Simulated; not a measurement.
# Optical spectrum of BaPb2N2 (model structure), level by level

Aim: to see which settings the spectrum of BaPb2N2 (model structure) depends on, and what each costs. The structure is a model built here, which may or may not match a known phase.

Program: an electronic-structure code. Level of theory: DFT, PBE, plane-wave PAW, default files, scalar-relativistic, independent-particle optical response without local fields. Results are calculated unless marked as measured.

This is a report of a sequence of runs, with most program output left out.

## Step 1: The structure

The cell holds 5 atoms: 2 Pb, 1 Ba and 2 N. Cell: a = 3.685 Å, b = 3.685 Å, c = 35.747 Å, α = 90.0°, β = 90.0°, γ = 120.0°. All Sr replaced by Ba in a single layer of SrPb2N2. Vacuum lies along c. The height across the vacuum is the one that the program set for its solve, not the one typed.

Structure file:

```
Pb Ba N
1.0
     3.68495    0.00000    0.00000
    -1.84247    3.19126    0.00000
     0.00000    0.00000   35.74710
Pb Ba N
2 1 2
Cartesian
  0.0000 0.0000 7.9169
  0.0000 2.1275 13.8905
  1.8425 1.0638 10.9037
  0.0000 0.0000 12.5850
  0.0000 2.1275 9.2224
```

## Step 2: Relaxation

The structure was built or cut out here, so it is relaxed before any spectrum is computed.

This step: DFT, PBE, plane-wave PAW, default files, scalar-relativistic, relaxation.

input.yaml

```yaml
crystal:
  lattice:
    - [3.68494576, 0.0, 0.0]
    - [-1.84247289, 3.19125664, 0.0]
    - [0.0, 0.0, 21.80736046]
  atoms:
    - { symbol: Pb, position: [0.0, 0.0, 0.36303825] }
    - { symbol: Pb, position: [0.33333333, 0.66666667, 0.63696175] }
    - { symbol: Ba, position: [0.66666667, 0.33333333, 0.5] }
    - { symbol: "N", position: [0.0, 0.0, 0.57709812] }
    - { symbol: "N", position: [0.33333333, 0.66666667, 0.42290188] }
  periodic: [true, true, false]
kpoints:
  mp_grid: { grid: [8, 8, 1] }
scf:
  occupations: { method: fermi_dirac, width: 0.05 }
hamiltonian:
  xc: pbe
  pseudopotentials: { kind: paw }
output:
  forces: true
  stress: true
relax:
  f_tol: 0.02
  max_steps: 50
  cell: {}
```

Started as:

```bash
> dft run input.yaml --threads 4 --pin off --max-ram 8192MiB --backend cpu --events-out ev --progress --plain --runs-dir out
```

It took 20 s on 4 threads of Intel Xeon Platinum 8259CL at 2.50GHz (Skylake/Cascade Lake), shared host; peak memory 0.9 GiB; 63 s of CPU time.

With the open boundary the program solves in a cell lengthened to 35.7 Å along the normal; volumes below are of that cell.

Step by step:

```
step  energy less that of the first step (eV)  largest force component (eV/Å)  volume (Å³)
   1                                   0.0000                          0.6878       420.37
   2                                  -0.0092                          0.6843       425.66
   3                                  -0.0571                          0.2463       419.19
   4                                  -0.0661                          0.0206       422.26
   5                                  -0.0664                          0.0015       421.58
  6*                                  -0.0667                          0.0015       421.58
```

Relaxation steps marked * repeat the geometry before them on a plane-wave basis chosen anew for their cell, so energy and pressure can jump there.

The run keeps the 12 symmetry operations that it works with, so distortions that break them were not tested.

```
cell as run  before  after  change
      a (Å)   3.685  3.690  +0.1 %
      b (Å)   3.685  3.690  +0.1 %
```

The atoms that moved most (Å, along periodic axes as changes of fractional coordinates times the final cell, across vacuum about the mean position):

```
atom     dx     dy      dz  length
  N5  0.000  0.000  -0.108   0.108
  N4  0.000  0.000   0.108   0.108
 Pb2  0.000  0.000   0.062   0.062
 Pb1  0.000  0.000  -0.062   0.062
```

The relaxed structure:

```xyz
5
Lattice="3.6903 0.0000 0.0000 -1.8451 3.1959 0.0000 0.0000 0.0000 35.7471" Properties=species:S:1:pos:R:3
Pb    0.0000    0.0000    7.8550
Pb    0.0000    2.1306   13.9524
Ba    1.8451    1.0653   10.9037
N     0.0000    0.0000   12.6931
N     0.0000    2.1306    9.1143
```

The relaxation ends with a largest force component of 0.0015 eV/Å.

## Step 3: Spectrum

With the density converged, the vertical transitions are summed over the zone.

This step: DFT, PBE, plane-wave PAW, default files, scalar-relativistic, independent-particle optical response without local fields.

input.yaml

```yaml
crystal:
  lattice:
    - [3.6902586668, 5.8e-09, 0.0]
    - [-1.8451293384, 3.1958577491, 0.0]
    - [0.0, 0.0, 21.1]
  atoms:
    - { symbol: Pb, position: [0.0, 0.0, 0.3555115901] }
    - { symbol: Pb, position: [0.3333333333, 0.6666666667, 0.6444884099] }
    - { symbol: Ba, position: [0.6666666667, 0.3333333333, 0.5] }
    - { symbol: "N", position: [0.0, 0.0, 0.5848064357] }
    - { symbol: "N", position: [0.3333333333, 0.6666666667, 0.4151935643] }
kpoints:
  mp_grid: { grid: [8, 8, 1] }
scf:
  occupations: { method: fixed }
hamiltonian:
  xc: pbe
  pseudopotentials: { kind: paw }
output:
  optics:
    e_range: [0, 15]
    de: 0.05
    sigma: 0.05
    nscf_kmesh: { grid: [12, 12, 1] }
    bands: { spectra_wanted_up_to: 15 }
```

Elapsed: 28 s, on 4 threads; peak memory 1.4 GiB; 1.7 min of CPU time.

Read-outs, printed or worked out from the files:

- static polarisability along x: 8.001 Å
- onset (0.5 % absorbance, or the direct gap if higher): 1.703 eV
- strongest absorbance peak: 3.942 eV
- peak absorbance: 29.44 %
- least direct gap on the mesh: 1.246 eV
- bands summed: 87
- spectra valid up to: 19.94 eV
- program's estimate of the k-sum error in Im epsilon: 0.12 %
- electrons in the f-sum: 31.91

The absorbance of the free sheet, E ∥ x or y has structure finer than the step of the table below, so its rows give means over 0.5 eV, whole bins alone (the curve runs from 0 to 15 eV). Peaks (eV: height): 3.15: 27.4, 3.95: 29.4, 4.50: 23.5, 6.05: 24.9, 9.30: 12.6, 14.30: 14.5.

Table of absorbance of the free sheet, E ∥ x or y by photon energy; means over each step:

```
photon energy (eV)  absorbance of the free sheet, E ∥ x or y (%)
               1.0                                             0
               1.5                                         0.156
               2.0                                          4.19
               2.5                                          8.85
               3.0                                          24.9
               3.5                                          18.9
               4.0                                          21.8
               4.5                                          18.7
               5.0                                          15.9
               5.5                                          14.3
               6.0                                          20.2
               6.5                                          10.9
               7.0                                          9.04
               7.5                                          7.14
               8.0                                          6.47
               8.5                                          7.01
               9.0                                          8.79
               9.5                                          9.88
              10.0                                          6.58
              10.5                                          5.09
              11.0                                          5.39
              11.5                                          4.34
              12.0                                          5.02
              12.5                                          6.06
              13.0                                          6.52
              13.5                                          6.41
              14.0                                          10.6
              14.5                                          11.6
```

## Step 4: Settings drawn wide

A setting or two is moved away from the usual value to see whether the spectrum cares.

input.yaml, the sections that differ from step 3:

```yaml
crystal:
  lattice:
    - [3.6902586668, 5.8e-09, 0.0]
    - [-1.8451293384, 3.1958577491, 0.0]
    - [0.0, 0.0, 21.1]
  atoms:
    - { symbol: Pb, position: [0.0, 0.0, 0.3555115901], spin: -0.5 }
    - { symbol: Pb, position: [0.3333333333, 0.6666666667, 0.6444884099], spin: -2.0 }
    - { symbol: Ba, position: [0.6666666667, 0.3333333333, 0.5], spin: 2.0 }
    - { symbol: "N", position: [0.0, 0.0, 0.5848064357], spin: -1.0 }
    - { symbol: "N", position: [0.3333333333, 0.6666666667, 0.4151935643], spin: -4.0 }
scf:
  occupations: { method: tetrahedron_uncorrected }
  mixing: { preconditioner: none }
magnetization:
  spin_polarized: true
# kpoints, hamiltonian, output: as in step 3
```

It took 76 s on 4 threads; peak memory 1.8 GiB; 4.7 min of CPU time.

The absorbance of the free sheet has structure finer than the step of the table below, so its rows give means over 0.5 eV, whole bins alone (the curve runs from 0 to 15 eV). Peaks (eV: height): base run 3.15: 27.4, 3.95: 29.4, 4.50: 23.5, 6.05: 24.9, 9.30: 12.6, 14.30: 14.5; settings drawn wide 3.15: 27.4, 3.95: 29.4, 4.50: 23.5, 6.05: 24.9, 9.30: 12.6, 14.30: 14.5.

The runs together. Absorbance of the free sheet against photon energy; means over each step:

```
photon energy (eV)  base run (%)  settings drawn wide (%)
               1.0             0                        0
               1.5         0.156                    0.156
               2.0          4.19                     4.19
               2.5          8.85                     8.85
               3.0          24.9                     24.9
               3.5          18.9                     18.9
               4.0          21.8                     21.8
               4.5          18.7                     18.7
               5.0          15.9                     15.9
               5.5          14.3                     14.3
               6.0          20.2                     20.2
               6.5          10.9                     10.9
               7.0          9.04                     9.04
               7.5          7.14                     7.14
               8.0          6.47                     6.47
               8.5          7.01                     7.01
               9.0          8.79                     8.79
               9.5          9.88                     9.88
              10.0          6.58                     6.58
              10.5          5.09                     5.09
              11.0          5.39                     5.39
              11.5          4.34                     4.34
              12.0          5.02                     5.02
              12.5          6.06                     6.06
              13.0          6.52                     6.52
              13.5          6.41                     6.41
              14.0          10.6                     10.6
              14.5          11.6                     11.6
```

The static polarisability stays at 8.00 Å, the least direct gap stays at 1.25 eV, the onset stays at 1.70 eV and the strongest peak stays at 3.94 eV, at 2.7 times the base run's time.

## Step 5: Open boundary along the normal

A sheet's results per area should not hang on the cell's height; this step tests that.

input.yaml, the sections that differ from step 4:

```yaml
crystal:
  lattice:
    - [3.6902586668, 5.8e-09, 0.0]
    - [-1.8451293384, 3.1958577491, 0.0]
    - [0.0, 0.0, 21.1]
  atoms:
    - { symbol: Pb, position: [0.0, 0.0, 0.3555115901] }
    - { symbol: Pb, position: [0.3333333333, 0.6666666667, 0.6444884099] }
    - { symbol: Ba, position: [0.6666666667, 0.3333333333, 0.5] }
    - { symbol: "N", position: [0.0, 0.0, 0.5848064357] }
    - { symbol: "N", position: [0.3333333333, 0.6666666667, 0.4151935643] }
  periodic: [true, true, false]
scf:
  occupations: { method: fixed }
# kpoints, hamiltonian, output: as in step 4
# magnetization: removed
```

Elapsed: 53 s, on 4 threads; peak memory 1.7 GiB.

Read-outs, printed or worked out from the files:

```
bands summed                                        : 110
spectra valid up to                                 : 21.28 eV
program's estimate of the k-sum error in Im epsilon : 0.11 %
electrons in the f-sum                              : 32.99
```

The absorbance of the free sheet has structure finer than the step of the table below, so its rows give means over 0.25 eV, whole bins alone (the curve runs from 0 to 15 eV). Peaks (eV: height): base run 3.150: 27.4, 3.950: 29.4, 4.500: 23.5, 6.050: 24.9, 9.300: 12.6, 14.300: 14.5; open boundary along the normal 3.150: 27.4, 3.950: 29.4, 4.500: 23.4, 6.050: 23.5, 9.300: 13.2, 14.400: 14.1.

The runs together. Absorbance of the free sheet against photon energy; means over each step:

```
photon energy (eV)  base run (%)  open boundary along the normal (%)
              1.25        9.4e-4                              9.3e-4
              1.50        0.0312                              0.0311
              1.75          2.17                                2.17
              2.00          4.54                                4.54
              2.25          4.04                                4.04
              2.50          6.95                                6.95
              2.75          19.2                                19.2
              3.00          25.6                                25.6
              3.25          26.3                                26.3
              3.50          17.4                                17.4
              3.75          17.1                                17.1
              4.00          25.1                                25.1
              4.25          16.7                                16.7
              4.50          20.9                                20.9
              4.75          16.9                                17.0
              5.00          15.8                                15.6
              5.25          14.5                                14.8
              5.50          14.3                                14.0
              5.75          16.5                                16.8
              6.00          22.4                                21.9
              6.25          15.6                                16.0
              6.50          10.9                                10.8
              6.75          9.60                                9.89
              7.00          9.15                                9.26
              7.25          7.56                                7.46
              7.50          6.79                                6.71
              7.75          7.82                                7.86
              8.00          6.41                                6.33
              8.25          5.52                                5.63
              8.50          6.87                                6.88
              8.75          9.48                                9.03
              9.00          8.27                                8.37
              9.25          9.97                                10.2
              9.50          9.39                                9.66
              9.75          8.13                                7.82
             10.00          6.95                                6.69
             10.25          5.04                                5.24
             10.50          5.38                                5.46
             10.75          5.38                                5.61
             11.00          5.30                                5.22
             11.25          4.82                                4.65
             11.50          4.24                                4.39
             11.75          4.34                                4.18
             12.00          5.13                                4.83
             12.25          5.15                                5.52
             12.50          6.16                                6.16
             12.75          6.58                                6.59
             13.00          6.77                                6.41
             13.25          6.15                                6.19
             13.50          6.22                                6.37
             13.75          8.91                                9.09
             14.00          10.2                                10.8
             14.25          12.7                                12.1
             14.50          12.4                                12.1
             14.75          7.08                                7.54
```

The static polarisability stays at 8.00 Å, the least direct gap stays at 1.25 eV, the onset stays at 1.70 eV and the strongest peak stays at 3.94 eV, at 1.9 times the base run's time.

## Step 6: One more variant

In this try the input is made faulty on purpose, to show what that does.

Edit input.yaml of step 5 so:

```diff
@@ -11,3 +11,2 @@
     - { symbol: "N", position: [0.3333333333, 0.6666666667, 0.4151935643] }
-  periodic: [true, true, false]
 kpoints:
@@ -16,2 +15,3 @@
   occupations: { method: fixed }
+  max_iter: 60
 hamiltonian:
@@ -23,3 +23,3 @@
     de: 0.05
-    sigma: 0.05
+    sigma: 1.5
     nscf_kmesh: { grid: [12, 12, 1] }
```

Wall time 27 s (4 threads); peak memory 1.4 GiB; 96 s of CPU time.

The run finished. A setting was moved off its sound value on purpose, so it serves as a test and not as the result.

The fault put into the input: lines several electronvolts wide (output.optics.sigma = 1.5).

The base run's input doesn't have this fault.

The static polarisability goes from 8.00 to 9.08 Å, the least direct gap stays at 1.25 eV and the strongest peak goes from 3.94 to 4.31 eV, at about the same cost. The lines are 1.5 eV wide here and 0.05 eV there, which moves peaks by itself.

The absorbance of the free sheet has structure finer than the step of the table below, so its rows give means over 0.5 eV, whole bins alone (the curve runs from 0 to 15 eV). Peaks (eV: height): sound run 3.15: 27.4, 3.95: 29.4, 4.50: 23.5, 6.05: 24.9, 9.30: 12.6, 14.30: 14.5; this run 4.30: 19.3.

The runs together. The absorbance of the free sheet by photon energy; means over each step:

```
photon energy (eV)  sound run (%)  this run (%)
               0.5              0         0.225
               1.0              0          1.05
               1.5          0.156          2.95
               2.0           4.19          6.18
               2.5           8.85          10.3
               3.0           24.9          14.5
               3.5           18.9          17.5
               4.0           21.8          19.0
               4.5           18.7          19.2
               5.0           15.9          18.5
               5.5           14.3          17.2
               6.0           20.2          15.6
               6.5           10.9          13.8
               7.0           9.04          11.9
               7.5           7.14          10.2
               8.0           6.47          8.95
               8.5           7.01          8.26
               9.0           8.79          7.90
               9.5           9.88          7.56
              10.0           6.58          7.08
              10.5           5.09          6.49
              11.0           5.39          5.97
              11.5           4.34          5.72
              12.0           5.02          5.82
              12.5           6.06          6.28
              13.0           6.52          7.03
              13.5           6.41          7.90
              14.0           10.6          8.72
              14.5           11.6          9.30
```

[end of part 1 of 2]

[Logs are printed without paths, hosts, clocks, repeated set-up lines and the standing remarks that a program may print on its own settings, such as how far it seeks lower states.]

[Hosts, paths, dates, database ids (printed as entryN), source tags and the programs' standing remarks are cut or masked in the printed files.]
